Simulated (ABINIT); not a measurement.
Cs2AgSbBr6 (Fm-3m), treated twice.

```
Cs Ag Sb Br
1.0
     0.00000    5.68925    5.68925
     5.68925    0.00000    5.68925
     5.68925    5.68925    0.00000
Cs Ag Sb Br
2 1 1 6
Direct
  0.75000 0.75000 0.75000
  0.25000 0.25000 0.25000
  0.50000 0.50000 0.50000
  0.00000 0.00000 0.00000
  0.75155 0.24845 0.24845
  0.24845 0.24845 0.75155
  0.24845 0.75155 0.75155
  0.24845 0.75155 0.24845
  0.75155 0.24845 0.75155
  0.75155 0.75155 0.24845
```

The cell and positions are those that the Materials Project relaxed with its own functionals (PBE, PBE+U or r2SCAN), kept fixed. Spin-orbit coupling is left out unless a run names it.

The first (ABINIT, G0W0 on PBEsol, norm-conserving files, 2×2×2 mesh, 182 bands, screening to 114.3 eV, Godby-Needs plasmon pole) moved the gap on the mesh from 0.81 eV to 2.53 eV.

Q: What gap does the second give (ABINIT, G0W0 on PBEsol, norm-conserving files, 2×2×2 mesh, 330 bands, screening to 176.9 eV, Godby-Needs plasmon pole)?

2.29 eV, that is −0.24 eV from the first. More bands and a higher cutoff deepen the correlation part, unequally for the two edges.

The 2×2×2 mesh is coarse for this cell, which bears on the long-range parts of exchange and screening.

A d shell, filled or nearly so, lies near the gap. One-shot GW converges very slowly in bands there, not always from below, and on a semilocal start the gap tends to come out low; starts rich in exact exchange can overshoot instead.

Wall times in the study that this comes from, which may hold more runs than are used here (ABINIT, PBEsol, Cs2AgSbBr6, 10 atoms, cutoff 40 Ha), on shared hosts:

| run | k-mesh | bands | screening cutoff | frequencies | hardware | wall time |
| --- | --- | --- | --- | --- | --- | --- |
| SCF | 4×4×4 | – | – | – | 8 MPI ranks of Arm Neoverse V1 | 6.7 min |
| states at fixed density | 2×2×2 | 362 | – | – | 3 MPI ranks × 2 threads of Arm Neoverse V1 | 12 min |
| screening | 2×2×2 | 182 | 4.2 Ha | plasmon pole | 8 MPI ranks of Arm Neoverse V1 | 4 min |
| G0W0 self-energy | 2×2×2 | 182 | 4.2 Ha | plasmon pole | 8 MPI ranks of Arm Neoverse V1 | 76 s |
| screening | 2×2×2 | 330 | 6.5 Ha | plasmon pole | 8 MPI ranks of Arm Neoverse V1 | 15 min |
| G0W0 self-energy | 2×2×2 | 330 | 6.5 Ha | plasmon pole | 8 MPI ranks of Arm Neoverse V1 | 7.4 min |

Each time is that of one step. Some steps read the files of earlier runs, which need not all be listed here.

[Paths, hosts, dates, memory and timing lines, banners, echoed tables and standing remarks are left out of the program output.]

[Logs are printed without paths, hosts, clocks, repeated set-up lines and the standing remarks that a program may print on its own settings, such as how far it seeks lower states.]

[Runs of the session that timed out or met a known fault of the program may be left out.]

[Hosts, paths, dates, database ids (printed as entryN), source tags and the programs' standing remarks are cut or masked in the printed files.]

[G0W0 gaps are taken among the corrected bands and points alone; a level outside them can change the order at an edge.]

[Where the unnamed code stands beside ABINIT at settings called matched, ABINIT's density can come from a denser mesh and the files from another edition; pairs whose starting gaps differed by over 0.03 eV were left out, so agreement reads better than it is.]
